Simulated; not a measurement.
Records of electronic-structure calculations.

## Electron–phonon scattering in Nb2InC (P6_3/mmc)

The structure is hexagonal, space group P6_3/mmc (No. 194). Conventional cell: a = 3.155 Å, b = 3.155 Å, c = 14.351 Å, α = 90.00°, β = 90.00°, γ = 120.00°. Nearest to Nb lie 3 C at 2.17 Å and 3 Nb at 2.99 Å and 3 In at 3.01 Å. Nearest to In lie 6 Nb at 3.01 Å and 6 In at 3.15 Å. Nearest to C lie 6 Nb at 2.17 Å. Farther neighbours are not listed.

```xyz
8
Lattice="3.1546 0.0000 0.0000 -1.5773 2.7319 0.0000 0.0000 0.0000 14.3507" Properties=species:S:1:pos:R:3 pbc="T T T"
Nb    1.5773    0.9106   13.1628
Nb    0.0000    1.8213    1.1880
Nb    0.0000    1.8213    5.9874
Nb    1.5773    0.9106    8.3633
In    1.5773    0.9106    3.5877
In    0.0000    1.8213   10.7631
C     0.0000    0.0000    0.0000
C     0.0000    0.0000    7.1754
```

| Item | Value |
| --- | --- |
| method | DFT PBEsol, scalar-relativistic, plane waves, PAW; PAW set soft_1 |
| program | unnamed code |
| settings of one run | cutoff 420 eV, 9×9×2 k-mesh, Methfessel-Paxton occupations, smearing width 0.2 eV, 24×24×8 scattering mesh, 3×3×1 q-mesh, PAW set soft 1 |
| cost | 7 runs, 42 min in all on 8 threads of Arm Neoverse V1, shared host (the runs of this entry) |
| notes | The q mesh has one point along an axis, so branches along it are rough. In the run quoted no mode is imaginary at the wavevectors of the 3×3×1 mesh; wavevectors off that mesh are interpolated. The q mesh has a single point along one axis, so the branches along it come from the interpolation and are rough. Only scattering by harmonic phonons counts; impurities, grain boundaries and thermal expansion are left out. |
| run | PBEsol, q 3×3×1, k 9×9×2, scattering 24×24×8 (scattering mesh 24×24×8) |
| coupling constant λ | 0.329 |
| log mean phonon energy ħω_log | 24.5 meV |
| states at the Fermi level | 1.73 states/eV/spin/cell |
| resistivity at 300 K | 17.5, 17.5, 33.5 μΩ cm (xx, yy, zz) |
| Drude plasma energy | 4.6, 4.6, 3.28 eV (xx, yy, zz) |
| resistivity times mean free path | 12.7, 12.7, 20.5 × 10⁻¹⁶ Ω m² (xx, yy, zz) |
| Hall coefficient at 300 K | -42, -42, -2.4 (field along x, y, z) × 10⁻¹¹ m³/C |
| change between its two finest scattering meshes | λ 1 %, resistivity at 300 K 2 % |
| time of that run | 21 min |

On the last rung that gave a resistivity at the base settings (q 3×3×1, k 9×9×2, scattering 24×24×8), Nb2InC (P6_3/mmc) has λ = 0.33 and a phonon-limited resistivity of 22.8 μΩ cm at 300 K.

[Logs are printed without paths, hosts, clocks, repeated set-up lines and the standing remarks that a program may print on its own settings, such as how far it seeks lower states.]

[Hosts, paths, dates, database ids (printed as entryN), source tags and the programs' standing remarks are cut or masked in the printed files.]
